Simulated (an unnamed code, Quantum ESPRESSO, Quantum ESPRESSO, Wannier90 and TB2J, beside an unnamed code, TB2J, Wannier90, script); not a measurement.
# Ti3Sn: exchange couplings from Wannier functions

Aim: the exchange couplings of Ti3Sn from a Wannier model by TB2J, checked against a sum over the plane-wave states themselves.

Main program and level: Quantum ESPRESSO, Wannier90 and TB2J, beside the unnamed code; PBE, plane waves, collinear spins.

This account leaves out most program logs.

In doubt: couplings from runs with rigid moments are approximate, which bears on exchange couplings and what follows from them.

## 1. Starting point

It takes space group Fm-3m (No. 225, cubic). The conventional cell has a = 6.610 Å, b = 6.610 Å, c = 6.610 Å, α = 90.00°, β = 90.00°, γ = 90.00°. Nearest to Ti lie 4 Ti at 2.86 Å and 4 Sn at 2.86 Å. Ti has 8 Ti at 2.86 Å nearest. Nearest to Sn lie 8 Ti at 2.86 Å. Farther neighbours are not listed.

The cell is taken from the Materials Project. The cell comes from a database of computed structures and need not be a phase that has been made.

## 2. Self-consistent run

Isotropic couplings come from the two spin channels of a collinear state, so this run has no spin–orbit coupling. It also sets the energy scale for the windows.

Starting order: parallel moments.

Input file scf.in:

```
&control
  calculation = 'scf', prefix = 'w', outdir = './tmp', pseudo_dir = './pseudo'
/
&system
  ibrav = 0, nat = 4, ntyp = 2
  ecutwfc = 71
  occupations = 'smearing', smearing = 'fd', degauss = 0.003675
  nbnd = 51
  nspin = 2
  starting_magnetization(1) = 0.125
/
&electrons
  conv_thr = 1e-09, mixing_beta = 0.4, mixing_mode = 'plain', electron_maxstep = 100
/
CELL_PARAMETERS angstrom
 0.00000000 3.30520000 3.30520000
 3.30520000 0.00000000 3.30520000
 3.30520000 3.30520000 0.00000000
ATOMIC_SPECIES
 Ti 1.0 Ti.upf
 Sn 1.0 Sn.upf
ATOMIC_POSITIONS crystal
 Ti 0.75000000 0.75000000 0.75000000
 Ti 0.25000000 0.25000000 0.25000000
 Ti 0.00000000 0.00000000 0.00000000
 Sn 0.50000000 0.50000000 0.50000000
K_POINTS automatic
 6 6 6 0 0 0
```

On the command line:

```sh
OMP_NUM_THREADS=1 mpirun -n 4 pw.x -nk 4 -in scf.in > scf.out
```

Numbers from this step:

```yaml
fermi_energy: 14.14 eV
magnetization: 1.63 μB
absolute_magnetization: 1.85 μB
```

Spin moment in the sphere by atom:

```
atom  spin moment in the sphere (μB)
 Ti1                           0.162
 Ti2                           0.162
 Ti3                           0.975
 Sn4                          -0.030
```

The run ends ferromagnetic, in the typed pattern.

## 3. States on the Wannier mesh

This interface needs every point of a uniform mesh, without symmetry, and many empty states for the outer window.

Input file nscf.in:

```
&control
  calculation = 'nscf', prefix = 'w', outdir = './tmp', pseudo_dir = './pseudo', verbosity = 'low'
/
&system
  ibrav = 0, nat = 4, ntyp = 2
  ecutwfc = 71
  occupations = 'smearing', smearing = 'fd', degauss = 0.003675
  nbnd = 81
  nspin = 2
  starting_magnetization(1) = 0.125
  nosym = .true., noinv = .true.
/
&electrons
  conv_thr = 1e-09, mixing_beta = 0.4, mixing_mode = 'plain', electron_maxstep = 100, diago_full_acc = .true.
/
CELL_PARAMETERS angstrom
 0.00000000 3.30520000 3.30520000
 3.30520000 0.00000000 3.30520000
 3.30520000 3.30520000 0.00000000
ATOMIC_SPECIES
 Ti 1.0 Ti.upf
 Sn 1.0 Sn.upf
ATOMIC_POSITIONS crystal
 Ti 0.75000000 0.75000000 0.75000000
 Ti 0.25000000 0.25000000 0.25000000
 Ti 0.00000000 0.00000000 0.00000000
 Sn 0.50000000 0.50000000 0.50000000
K_POINTS crystal
64
 0.0000000000 0.0000000000 0.0000000000 0.01562500
 0.0000000000 0.0000000000 0.2500000000 0.01562500
 0.0000000000 0.0000000000 0.5000000000 0.01562500
 ... (the rest of the uniform mesh)
```

On the command line:

```sh
OMP_NUM_THREADS=1 mpirun -n 4 pw.x -nk 4 -in nscf.in > nscf.out
```

## 4. The interface to Wannier90, spin up

Overlaps and projections are written for Wannier90; the same call with spin_component = 'down' serves the other channel.

Input file pw2wan.in:

```
&inputpp
  outdir = './tmp', prefix = 'w', seedname = 'w_up'
  write_mmn = .true., write_amn = .true., spin_component = 'up'
/
```

On the command line:

```sh
OMP_NUM_THREADS=1 mpirun -n 4 pw2wannier90.x -in pw2wan.in > pw2wannier90_up.out
```

Hardware: 4 MPI ranks.

## 5. Another try

This run tests a mistake that is easy to make.

Input file w_up.win:

```
num_wann = 31
num_bands = 64
exclude_bands = 1-17
dis_win_max = 48.85
dis_froz_max = 31.31
dis_num_iter = 100
dis_conv_tol = 1e-7
dis_mix_ratio = 0.8
num_iter = 0
conv_tol = 1e-6
conv_window = 4
num_print_cycles = 50
guiding_centres = true
write_hr = true
write_xyz = true
begin projections
f=0.750000,0.750000,0.750000:s;p;d
f=0.250000,0.250000,0.250000:s;p;d
f=0.000000,0.000000,0.000000:s;p;d
f=0.500000,0.500000,0.500000:s;p
end projections
begin unit_cell_cart
ang
 0.00000000 3.30520000 3.30520000
 3.30520000 0.00000000 3.30520000
 3.30520000 3.30520000 0.00000000
end unit_cell_cart
begin atoms_frac
Ti 0.75000000 0.75000000 0.75000000
Ti 0.25000000 0.25000000 0.25000000
Ti 0.00000000 0.00000000 0.00000000
Sn 0.50000000 0.50000000 0.50000000
end atoms_frac
mp_grid = 4 4 4
begin kpoints
 0.0000000000 0.0000000000 0.0000000000
 0.0000000000 0.0000000000 0.2500000000
 0.0000000000 0.0000000000 0.5000000000
 ... (the rest of the uniform mesh)
end kpoints
```

On the command line:

```sh
OMP_NUM_THREADS=1 wannier90.x w_up > wannier90_bad.out
```

The run ended with an error.

The program's message: “dis_windows: More states in the frozen window than target WFs”

The fault put into the input: more frozen states than functions.

Every frozen state needs a function of its own, and at some k-point this window holds more states than there are functions. The top of the frozen window has to come down.

## 6. Wannier90, spin up

The subspace is chosen for smoothness across the zone with the frozen states kept; with no localisation steps the functions are the projections of the trial orbitals on that subspace.

Changes to w_up.win since step 5:

```diff
@@ -4,3 +4,3 @@
 dis_win_max = 48.85
-dis_froz_max = 31.31
+dis_froz_max = 17.14
 dis_num_iter = 100
```

On the command line:

```sh
OMP_NUM_THREADS=1 mpirun -n 4 wannier90.x w_up > wannier90_up.out
```

Hardware: 4 MPI ranks.

Wannier90's subspace iteration was stopped at its cap, which is common practice; the check of the interpolation is the first test of the model.

Numbers from this step:

```
gauge-invariant spread : 27.31 Å²
diagonal spread        : 0.001935 Å²
off-diagonal spread    : 20.76 Å²
total spread           : 48.07 Å²
```

Interpolated by postw90 (geninterp) along a path through the zone, the model misses the run's bands near the Fermi energy by 3.6 meV r.m.s. (13 meV at most).

## 7. Wannier90, spin down

w_dn.win is the same file as w_up.win; the overlaps are those of the other spin channel.

On the command line:

```sh
OMP_NUM_THREADS=1 mpirun -n 4 wannier90.x w_dn > wannier90_dn.out
```

Wannier90's subspace iteration was stopped at its cap, which is common practice; the check of the interpolation is the first test of the model.

This step gave:

```yaml
gauge_invariant_spread: 27.37 Å²
diagonal_spread: 0.002310 Å²
off_diagonal_spread: 20.98 Å²
total_spread: 48.36 Å²
```

Interpolated by postw90 (geninterp) along a path through the zone, the model misses the run's bands near the Fermi energy by 4.1 meV r.m.s. (17 meV at most).

## 8. Couplings by TB2J, mesh 5×5×5

TB2J builds Green's functions from the two spin models and rotates the on-site exchange splitting of each magnetic atom.

On the command line:

```sh
OMP_NUM_THREADS=1 wann2J.py --posfile POSCAR --efermi 14.1388 --kmesh 5 5 5 --elements Ti --prefix_up w_up --prefix_down w_dn --emin -10.6 --nz 60 --rcut 8 --np 1 --output_path TB2J_results > tb2j.out
```

exchange.out, its first lines:

```text
==========================================================================================
Information:
Exchange parameters generated by TB2J 0.9.22
 Input from collinear Wannier90 data.
 Tight binding data from ./.
 Prefix of wannier function files:w_up and w_dn.
Warning: Please check if the noise level of Wannier function Hamiltonian to make sure it is much smaller than the exchange values.

Wannier90 WS interpolation: global ndegen Wigner-Seitz weights (scheme 1).

==========================================================================================
Cell (Angstrom):
0.00000000  3.30520000  3.30520000
3.30520000  0.00000000  3.30520000
3.30520000  3.30520000  0.00000000

==========================================================================================
Atoms:
(Note: charge and magmoms only count the wannier functions.)
Atom number        x             y             z       w_charge  w_magmom
Ti1             4.95780000    4.95780000    4.95780000    4.7244    0.0622
Ti2             1.65260000    1.65260000    1.65260000    4.1785    0.1663
Ti3             0.00000000    0.00000000    0.00000000    4.4492    0.9598
Sn1             3.30520000    3.30520000    3.30520000    3.1236   -0.0593
Total                                                    16.4757    1.1290

==========================================================================================
Orbitals used in decomposition:
The name of the orbitals for the decomposition:
Ti1 : ['orb_1', 'orb_2', 'orb_3', 'orb_4', 'orb_5', 'orb_6', 'orb_7', 'orb_8', 'orb_9']
Ti2 : ['orb_1', 'orb_2', 'orb_3', 'orb_4', 'orb_5', 'orb_6', 'orb_7', 'orb_8', 'orb_9']
Ti3 : ['orb_1', 'orb_2', 'orb_3', 'orb_4', 'orb_5', 'orb_6', 'orb_7', 'orb_8', 'orb_9']

==========================================================================================
Exchange:
    i      j          R        J_iso(meV)          vector          distance(A)
----------------------------------------------------------------------------------------
   Ti3   Ti1   ( -1,  -1,  -1)  0.2685   (-1.653, -1.653, -1.653)  2.862
J_iso:  0.2685
Combined J tensor (meV) [J = Jiso*I + DMI_antisymmetric + Jani_symmetric]:
[[0.268 0.    0.   ]
 [0.    0.268 0.   ]
 [0.    0.    0.268]]
----------------------------------------------------------------------------------------
   Ti1   Ti3   (  1,   1,   1)  0.2685   ( 1.653,  1.653,  1.653)  2.862
J_iso:  0.2685
Combined J tensor (meV) [J = Jiso*I + DMI_antisymmetric + Jani_symmetric]:
[[0.268 0.    0.   ]
 [0.    0.268 0.   ]
 [0.    0.    0.268]]
----------------------------------------------------------------------------------------
   Ti3   Ti2   ( -1,   0,   0)  2.7465   ( 1.653, -1.653, -1.653)  2.862
J_iso:  2.7465
Combined J tensor (meV) [J = Jiso*I + DMI_antisymmetric + Jani_symmetric]:
[[2.747 0.    0.   ]
 [0.    2.747 0.   ]
 [0.    0.    2.747]]
----------------------------------------------------------------------------------------
   Ti3   Ti2   (  0,  -1,   0)  2.7465   (-1.653,  1.653, -1.653)  2.862
J_iso:  2.7465
```

## 9. Couplings by TB2J, mesh 7×7×7

A finer mesh tests the convergence of the sums.

On the command line:

```sh
OMP_NUM_THREADS=1 wann2J.py --posfile POSCAR --efermi 14.1388 --kmesh 7 7 7 --elements Ti --prefix_up w_up --prefix_down w_dn --emin -10.6 --nz 60 --rcut 8 --np 1 --output_path TB2J_results > tb2j.out
```

From the coarser to the finer mesh the mean of the nearest shell goes from 2.48 to 2.56 meV.

## 10. The force theorem without a model

The same theorem can be summed over the plane-wave states with the whole exchange field, which needs no model and serves as the reference.

Input file input.yaml:

```yaml
crystal:
  lattice:
    - [0.0, 3.3052, 3.3052]
    - [3.3052, 0.0, 3.3052]
    - [3.3052, 3.3052, 0.0]
  atoms:
    - { symbol: Ti, position: [0.75, 0.75, 0.75], spin: 1.0 }
    - { symbol: Ti, position: [0.25, 0.25, 0.25], spin: 1.0 }
    - { symbol: Ti, position: [0.0, 0.0, 0.0], spin: 1.0 }
    - { symbol: Sn, position: [0.5, 0.5, 0.5] }
magnetization:
  spin_polarized: true
kpoints:
  mp_grid: { grid: [6, 6, 6] }
scf:
  occupations: { method: fermi_dirac, width: 0.1 }
  max_iter: 120
hamiltonian:
  xc: pbe
output:
  eigenstates:
    nscf_kmesh: { grid: [7, 7, 7] }
    top_band: c75
    exchange_couplings: { magnetic: [{ species: Ti }], moments: rigid }
```

On the command line:

```sh
dft run input.yaml --threads 4 --pin off --max-ram 8192MiB --backend cpu --events-out ev --progress --plain --runs-dir out
```

Elapsed: 5.7 s, on 4 threads; peak memory 0.58 GiB; 20 s of CPU time.

Both sets by shell (meV; means, or a range where the pairs of a shell differ clearly):

```
 pair  distance (Å)  pairs               TB2J    without a model
Ti-Ti         2.862     16     0.0545 to 3.21               4.13
Ti-Ti         3.305     12   -0.225 to -0.109            -0.0363
Ti-Ti         4.674     36     -0.026 to 1.16     0.0716 to 1.10
Ti-Ti         5.481     48   0.0044 to 0.0549              0.117
Ti-Ti         5.725     16  -0.252 to -0.0243   -0.227 to 0.0311
Ti-Ti         6.610     18   -0.0191 to 0.171  -0.00582 to 0.223
Ti-Ti         7.204     48  -0.0438 to 0.0318            0.00454
```

## 11. Summary of results

| Item | Value |
| --- | --- |
| J of Ti-Ti at 2.862 Å, TB2J (E = −Σ J e·e, ordered pairs) | 0.0545 to 3.21 meV |
| J of Ti-Ti at 2.862 Å, without a model | 4.13 meV |
| r.m.s. difference over the listed pairs | 44 % of the reference |

What this shows: For the strongest shell of the reference, Ti-Ti at 2.862 Å, TB2J gives 0.0545 to 3.21 meV and the sum without a model 4.13 meV; over all listed pairs the two differ by 44 % of the reference (r.m.s.). Bonds that the symmetry of this state makes equal differ in TB2J by up to 98 % of its largest coupling, so the Wannier model or TB2J's handling of it breaks the symmetry, and the couplings can't be used. TB2J takes the on-site part of the exchange splitting and leaves out spin-dependent hoppings, so its couplings hang on the Wannier functions; known faults of TB2J with misplaced Wannier centres can add to a miss. The reference is free of that choice, but its convergence in the mesh wasn't tested. Potentials (norm-conserving and PAW), meshes and smearings (0.05 and 0.1 eV) differ too, and the largest site moments are 0.97 and 0.79 μB. Both rotate rigid moments at a frozen potential, which can miss size and sign. The typed state was kept; it was not shown to be the lowest, and a real sample may order otherwise.

[Logs and program files are shortened in this print: banners, set-up blocks, solver, clock and traceback lines can be left out without a mark of their own.]

[Logs are printed without paths, hosts, clocks, repeated set-up lines and the standing remarks that a program may print on its own settings, such as how far it seeks lower states.]

[Hosts, paths, dates, database ids (printed as entryN), source tags and the programs' standing remarks are cut or masked in the printed files.]

[Where a cell is said to come from a database of computed structures, the database is the Materials Project.]

[Lattice constants of own cells that a recipe calls measured were typed without a cited source.]

[This study's Quantum ESPRESSO runs used version 7.5.]
